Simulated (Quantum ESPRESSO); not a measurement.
# Angle-resolved view of monolayer Bi2Se3, strain -1 %

Wanted: the bands by layer, the work function or ionisation potential, and valence spectra of monolayer Bi2Se3, strain -1 %. Spin–orbit coupling is left out of the bands unless a step names it.

Main program and level: Quantum ESPRESSO 7.5; DFT, PBEsol, plane waves, norm-conserving PseudoDojo pseudopotentials, scalar-relativistic.

### 1. Set-up

The cell holds 5 atoms: 3 Se and 2 Bi. Its edges and angles: a = 4.102 Å, b = 4.102 Å, c = 21.966 Å, α = 90.0°, β = 90.0°, γ = 120.0°. It derives from Bi2Se3. How the cell was made: sheets cut from a layered crystal; 1 sheet; biaxial strain (%): -1. Regions: L1, 1 atom (1 Se); L2, 1 atom (1 Bi); L3, 1 atom (1 Se); rest, 2 atoms (1 Bi and 1 Se). Vacuum lies along c.

### 2. Relaxation

Levels and vacuum steps follow bond lengths, so the atoms are relaxed first. A dispersion term is on.

File relax.in:

```
&control
  calculation = 'relax'
  prefix = 'pes'
  outdir = './tmp'
  pseudo_dir = './pp'
  tprnfor = .true.
  nstep = 45
  forc_conv_thr = 0.00117
/
&system
  ibrav = 0
  nat = 5
  ntyp = 2
  ecutwfc = 86.0
  ecutrho = 344.0
  occupations = 'smearing'
  nbnd = 47
  smearing = 'fd'
  degauss = 0.00147
  vdw_corr = 'dft-d3'
  dftd3_version = 4
/
&electrons
  conv_thr = 3e-08
  mixing_beta = 0.3
  electron_maxstep = 120
  mixing_mode = 'local-TF'
/
&ions
/
ATOMIC_SPECIES
Se 78.9710 Se.upf
Bi 208.9804 Bi.upf
CELL_PARAMETERS angstrom
 4.101570000 0.000000000 0.000000000
 -2.050785000 3.552063815 0.000000000
 0.000000000 0.000000000 21.966184267
ATOMIC_POSITIONS crystal
Se 0.333333333 0.666666667 0.658566098
Bi 0.000000000 0.000000000 0.587952256
Se 0.666666667 0.333333333 0.500000000
Bi 0.333333333 0.666666667 0.412047744
Se 0.000000000 0.000000000 0.341433902
K_POINTS automatic
6 6 1 0 0 0
```

On the command line:

```
OMP_NUM_THREADS=1 mpirun -n 4 pw.x -nk 4 -in relax.in > relax.out
```

Log:

```text
Program PWSCF v.7.5 starts

     This program is part of the open-source Quantum ESPRESSO suite
     for quantum simulation of materials; please cite
         "P. Giannozzi et al., J. Phys.:Condens. Matter 21 395502 (2009);
         "P. Giannozzi et al., J. Phys.:Condens. Matter 29 465901 (2017);
         "P. Giannozzi et al., J. Chem. Phys. 152 154105 (2020);
          URL
     in publications or presentations arising from this work. More details at

     Parallel version (MPI & OpenMP), running on       4 processor cores
     Number of MPI processes:                 4
     Threads/MPI process:                     1

     MPI processes distributed on     1 nodes
     105570 MiB available memory on the printing compute node when the environment starts

     Current dimensions of program PWSCF are:
     Max number of different atomic species (ntypx) = 10
     Max number of k-points (npk) =  40000
     Max angular momentum in pseudopotentials (lmaxx) =  4
     Message from routine setup:
     using ibrav=0 with symmetry is DISCOURAGED, use correct ibrav instead

     K-points division:     npool     =       4
     Subspace diagonalization in iterative solution of the eigenvalue problem:
     a serial algorithm will be used

     G-vector sticks info
     --------------------
     sticks:   dense  smooth     PW     G-vecs:    dense   smooth      PW
     Sum        1417    1417    397               232817   232817   34317

     Using Slab Decomposition

     bravais-lattice index     =            0
     lattice parameter (alat)  =       7.7508  a.u.
     unit-cell volume          =    2159.6437 (a.u.)^3
     number of atoms/cell      =            5
     number of atomic types    =            2
     number of electrons       =        78.00
     number of Kohn-Sham states=           47
     kinetic-energy cutoff     =      86.0000  Ry
     charge density cutoff     =     344.0000  Ry
     scf convergence threshold =      3.0E-08
     mixing beta               =       0.3000
     number of iterations used =            8  local-TF  mixing
     energy convergence thresh.=      1.0E-04
     force convergence thresh. =      1.2E-03
     Exchange-correlation= PBESOL
                           (   1   4  10   8   0   0   0)
     nstep                     =           45

     celldm(1)=   7.750844  celldm(2)=   0.000000  celldm(3)=   0.000000
     celldm(4)=   0.000000  celldm(5)=   0.000000  celldm(6)=   0.000000

     crystal axes: (cart. coord. in units of alat)
               a(1) = (   1.000000   0.000000   0.000000 )
               a(2) = (  -0.500000   0.866025   0.000000 )
               a(3) = (   0.000000   0.000000   5.355555 )

     reciprocal axes: (cart. coord. in units 2 pi/alat)
               b(1) = (  1.000000  0.577350 -0.000000 )
               b(2) = (  0.000000  1.154701  0.000000 )
               b(3) = (  0.000000 -0.000000  0.186722 )

     PseudoPot. # 1 for Se read from file:
     ./pp/Se.upf
     Pseudo is Norm-conserving + core correction, Zval = 16.0
     Generated using ONCVPSP code by D. R. Hamann
     Using radial grid of 1198 points,  6 beta functions with:
                l(1) =   0
                l(2) =   0
                l(3) =   1
                l(4) =   1
                l(5) =   2
                l(6) =   2

     PseudoPot. # 2 for Bi read from file:
     ./pp/Bi.upf
     Pseudo is Norm-conserving + core correction, Zval = 15.0
     Generated using ONCVPSP code by D. R. Hamann
     Using radial grid of 1472 points,  6 beta functions with:
                l(1) =   0
                l(2) =   0
                l(3) =   1
                l(4) =   1
                l(5) =   2
                l(6) =   2

     atomic species   valence    mass     pseudopotential
     Se               16.00    78.97100     Se( 1.00)
     Bi               15.00   208.98040     Bi( 1.00)

     12 Sym. Ops., with inversion, found ( 6 have fractional translation)

   Cartesian axes

     site n.     atom                  positions (alat units)
         1        Se     tau(   1) = (  -0.0000000   0.5773503   3.5269870  )
         2        Bi     tau(   2) = (   0.0000000   0.0000000   3.1488107  )
         3        Se     tau(   3) = (   0.5000000   0.2886751   2.6777776  )
         4        Bi     tau(   4) = (  -0.0000000   0.5773503   2.2067444  )
         5        Se     tau(   5) = (   0.0000000   0.0000000   1.8285681  )

     --------------------------------------------
     DFT-D3 Dispersion Correction (3-body terms):
     --------------------------------------------
       Reference C6 values for interpolation:

         atom   Coordination number   C6
         Se         0.000           427.35
         Se         0.990           427.57
         Se         1.981           421.05
         Bi         0.000          1235.06
         Bi         0.982          1188.09
         Bi         1.966          1132.10
         Bi         2.950          1067.76

       Values used:

         atom   Coordination number  R0_AB[au]  C6      C8
         Se         2.889            3.332    421.05  29958.37
         Bi         6.045            3.890   1067.76 147315.96
         Se         4.719            3.332    421.05  29958.36
         Bi         6.045            3.890   1067.76 147315.96
         Se         2.889            3.332    421.05  29958.37

         Molecular C6 ( Ry / a.u.^6 ) =     16090.76

     number of k points=     7  Fermi-Dirac smearing, width (Ry)=  0.0015
                       cart. coord. in units 2pi/alat
        k(    1) = (   0.0000000   0.0000000   0.0000000), wk =   0.0555556
        k(    2) = (   0.0000000   0.1924501   0.0000000), wk =   0.3333333
        k(    3) = (   0.0000000   0.3849002   0.0000000), wk =   0.3333333
        k(    4) = (   0.0000000  -0.5773503   0.0000000), wk =   0.1666667
        k(    5) = (   0.1666667   0.2886751   0.0000000), wk =   0.3333333
        k(    6) = (   0.1666667   0.4811252   0.0000000), wk =   0.6666667
        k(    7) = (   0.3333333   0.5773503   0.0000000), wk =   0.1111111

     Dense  grid:   232817 G-vectors     FFT dimensions: (  45,  45, 250)

     Estimated max dynamical RAM per process >     343.95 MB

     Estimated total dynamical RAM >       1.18 GB

     Initial potential from superposition of free atoms

     starting charge      77.9983, renormalised to      78.0000

     negative rho (up, down):  1.951E-05 0.000E+00
     Starting wfcs are   45 randomized atomic wfcs +    2 random wfcs

     total cpu time spent up to now is        3.8 secs

     per-process dynamical memory:   202.7 Mb

[...]
atom    3 type  1   force =     0.00000000    0.00000000    0.00000000
     atom    4 type  2   force =     0.00000000    0.00000000   -0.00082125
     atom    5 type  1   force =     0.00000000   -0.00000000    0.00192397

     Total force =     0.002958     Total SCF correction =     0.000111
     Energy error            =      4.0E-05 Ry
     Gradient error          =      1.9E-03 Ry/Bohr

     number of scf cycles    =   8
     number of bfgs steps    =   7

     energy             old  =   -1054.6020361698 Ry
     energy             new  =   -1054.6020759079 Ry

     CASE: energy            _new < energy            _old

     new trust radius        =       0.0168110940 bohr
     new conv_thr            =       0.0000000003 Ry

ATOMIC_POSITIONS (crystal)
[...]
Se               0.6666666670        0.3333333330        0.5000000000
Bi               0.3333333330        0.6666666670        0.4136769469
Se              -0.0000000000       -0.0000000000        0.3423541626

     XML data file
     NEW-OLD atomic charge density approx. for the potential

     negative rho (up, down):  2.278E-06 0.000E+00

[...]
per-process dynamical memory:   226.2 Mb

     Self-consistent Calculation

     iteration #  1     ecut=    86.00 Ry     beta= 0.30
[...]
Threshold (ethr) on eigenvalues was too large:
     Diagonalizing with lowered threshold

     Davidson diagonalization with overlap
     ethr =  8.98E-09,  avg # of iterations =  3.9

     negative rho (up, down):  1.508E-06 0.000E+00

     total cpu time spent up to now is      818.6 secs

     total energy              =   -1054.60210816 Ry
     estimated scf accuracy    <       0.00000683 Ry

     iteration #  2     ecut=    86.00 Ry     beta= 0.30
     Davidson diagonalization with overlap
     ethr =  8.75E-09,  avg # of iterations =  1.0

     negative rho (up, down):  5.674E-07 0.000E+00

     total cpu time spent up to now is      831.8 secs

     total energy              =   -1054.60210676 Ry
     estimated scf accuracy    <       0.00000429 Ry

     iteration #  3     ecut=    86.00 Ry     beta= 0.30
     Davidson diagonalization with overlap
     ethr =  5.49E-09,  avg # of iterations =  2.0

     total cpu time spent up to now is      845.4 secs

     total energy              =   -1054.60210728 Ry
     estimated scf accuracy    <       0.00000019 Ry

     iteration #  4     ecut=    86.00 Ry     beta= 0.30
     Davidson diagonalization with overlap
     ethr =  2.43E-10,  avg # of iterations =  2.3

     total cpu time spent up to now is      857.5 secs

     total energy              =   -1054.60210730 Ry
     estimated scf accuracy    <       0.00000004 Ry

     iteration #  5     ecut=    86.00 Ry     beta= 0.30
     Davidson diagonalization with overlap
     ethr =  5.03E-11,  avg # of iterations =  2.1

     total cpu time spent up to now is      871.2 secs

     total energy              =   -1054.60210730 Ry
     estimated scf accuracy    <          5.6E-09 Ry

     iteration #  6     ecut=    86.00 Ry     beta= 0.30
     Davidson diagonalization with overlap
     ethr =  7.24E-12,  avg # of iterations =  2.1

     total cpu time spent up to now is      884.2 secs

     total energy              =   -1054.60210729 Ry
     estimated scf accuracy    <          1.5E-09 Ry

     iteration #  7     ecut=    86.00 Ry     beta= 0.30
     Davidson diagonalization with overlap
     ethr =  1.97E-12,  avg # of iterations =  2.0

     negative rho (up, down):  1.014E-08 0.000E+00

     total cpu time spent up to now is      898.9 secs

     total energy              =   -1054.60210729 Ry
     estimated scf accuracy    <          6.5E-10 Ry

     iteration #  8     ecut=    86.00 Ry     beta= 0.30
     Davidson diagonalization with overlap
     ethr =  8.32E-13,  avg # of iterations =  2.1

     total cpu time spent up to now is      909.4 secs

     End of self-consistent calculation

          k = 0.0000 0.0000 0.0000 ( 29247 PWs)   bands (ev):

[...]
2.6740   2.6740   3.2171   3.7628   3.7628   6.0706   6.2049

          k = 0.0000 0.1925 0.0000 ( 29132 PWs)   bands (ev):

[...]
3.0130   3.0569   3.4070   4.1479   4.4627   6.2149   6.4248

          k = 0.0000 0.3849 0.0000 ( 29108 PWs)   bands (ev):

[...]
3.3645   3.5603   4.0923   4.8205   5.2198   5.4666   7.1529

          k = 0.0000-0.5774 0.0000 ( 29052 PWs)   bands (ev):

[...]
3.3829   3.4391   4.1866   4.9065   5.0767   5.8119   7.3546

          k = 0.1667 0.2887 0.0000 ( 29097 PWs)   bands (ev):

[...]
2.9970   3.5353   3.8791   4.9061   5.0198   6.3578   6.4752

          k = 0.1667 0.4811 0.0000 ( 29061 PWs)   bands (ev):

[...]
-21.9223 -21.9023 -21.8981 -21.8962 -21.8937 -21.8832 -21.8808 -21.8757
   -21.8727 -11.8514 -11.4842 -11.2468  -9.5959  -9.3101  -4.0333  -3.2162
    -2.7290  -2.5248  -1.9073  -1.4276  -0.5477  -0.1621   0.3176   2.8986
     3.0801   3.6823   4.5584   5.0411   5.6537   5.8268   7.5684

          k = 0.3333 0.5774 0.0000 ( 29052 PWs)   bands (ev):

   -46.3205 -46.3089 -46.3089 -46.2671 -46.2671 -46.2619 -46.2619 -46.2619
   -46.2619 -46.2452 -46.2452 -46.2452 -46.2452 -46.2381 -46.2381 -21.9170
   -21.9170 -21.9131 -21.9008 -21.8883 -21.8880 -21.8880 -21.8861 -21.8757
   -21.8757 -11.3928 -11.1804 -11.1804  -9.8353  -9.8353  -3.9375  -3.4062
    -3.4062  -2.7920  -1.8058  -1.8058  -0.8306   0.1502   0.1502   2.8802
     3.6926   3.6926   5.0294   5.4601   5.4601   7.8285   7.8285

     the Fermi energy is     0.9435 ev

!    total energy              =   -1054.60210728 Ry
     estimated scf accuracy    <          1.1E-10 Ry
     smearing contrib. (-TS)   =      -0.00000000 Ry
     internal energy E=F+TS    =   -1054.60210728 Ry

     The total energy is F=E-TS. E is the sum of the following terms:
     one-electron contribution =   -4144.25923313 Ry
     hartree contribution      =    2075.85552705 Ry
     xc contribution           =    -229.69126445 Ry
     ewald contribution        =    1243.59610450 Ry
     DFT-D3 Dispersion         =      -0.10324125 Ry

     convergence has been achieved in   8 iterations

     Forces acting on atoms (cartesian axes, Ry/au):

     atom    1 type  1   force =    -0.00000000   -0.00000000   -0.00067993
     atom    2 type  2   force =     0.00000000    0.00000000    0.00057976
     atom    3 type  1   force =     0.00000000    0.00000000    0.00000000
     atom    4 type  2   force =     0.00000000    0.00000000   -0.00057976
     atom    5 type  1   force =     0.00000000    0.00000000    0.00067993

     Total force =     0.001264     Total SCF correction =     0.000074
     Energy error            =      3.1E-05 Ry
     Gradient error          =      6.8E-04 Ry/Bohr

     bfgs converged in   9 scf cycles and   8 bfgs steps
     (criteria: energy <  1.0E-04 Ry, force <  1.2E-03 Ry/Bohr)

     End of BFGS Geometry Optimization

     Final energy             =   -1054.6021072835 Ry

     File ./tmp/pes.bfgs deleted, as requested
Begin final coordinates

ATOMIC_POSITIONS (crystal)
Se               0.3333333330        0.6666666670        0.6576458374
Bi               0.0000000000        0.0000000000        0.5863230531
Se               0.6666666670        0.3333333330        0.5000000000
Bi               0.3333333330        0.6666666670        0.4136769469
Se              -0.0000000000       -0.0000000000        0.3423541626
End final coordinates

     XML data file, charge density, pseudopotentials, collected wavefunctions

     Called by init_run:

     Called by electrons:

     Called by c_bands:

     Called by *egterg:

     Called by h_psi:
                                        0.00s GPU  (     651 calls)

     General routines

     Parallel routines

=------------------------------------------------------------------------------=
   JOB DONE.
=------------------------------------------------------------------------------=
```

Wall time 15 min (4 MPI ranks of Intel Xeon at 2.70GHz, shared host); 61 min of CPU time.

Relaxation path:

```
step  energy less that of the first step (eV)  largest force (eV/Å)
   1                                   0.0000                0.2504
   2                                  -0.0024                0.1833
   3                                  -0.0041                0.1119
   4                                  -0.0052                0.0702
   5                                  -0.0055                0.0759
   6                                  -0.0058                0.0746
   7                                  -0.0063                0.0666
   8                                  -0.0068                0.0495
   9                                  -0.0073                0.0175
```

The atoms that moved most (Å):

```
atom     dx     dy      dz  length
 Bi4  0.000  0.000   0.036   0.036
 Bi2  0.000  0.000  -0.036   0.036
 Se1  0.000  0.000  -0.020   0.020
 Se5  0.000  0.000   0.020   0.020
```

The relaxed structure:

```xyz
5
Lattice="4.1016 0.0000 0.0000 -2.0508 3.5521 0.0000 0.0000 0.0000 21.9662" Properties=species:S:1:pos:R:3
Se    0.0000    2.3680   14.4460
Bi    0.0000    0.0000   12.8793
Se    2.0508    1.1840   10.9831
Bi    0.0000    2.3680    9.0869
Se    0.0000    0.0000    7.5202
```

This step gave:

- free energy: -14348.5926 eV
- Fermi energy: 0.9435 eV
- gap on the k-mesh: 0.8885 eV

The relaxation ends 1.5 meV an atom lower, with a largest force of 0.017 eV/Å.

[end of part 1 of 3]

[Logs are printed without paths, hosts, clocks, repeated set-up lines and the standing remarks that a program may print on its own settings, such as how far it seeks lower states.]

[Hosts, paths, dates, database ids (printed as entryN), source tags and the programs' standing remarks are cut or masked in the printed files.]

[Maps of the electrostatic potential energy from the unnamed code leave out the sawtooth potential of an applied field or a dipole correction, so their vacuum need not be flat; work functions include it.]
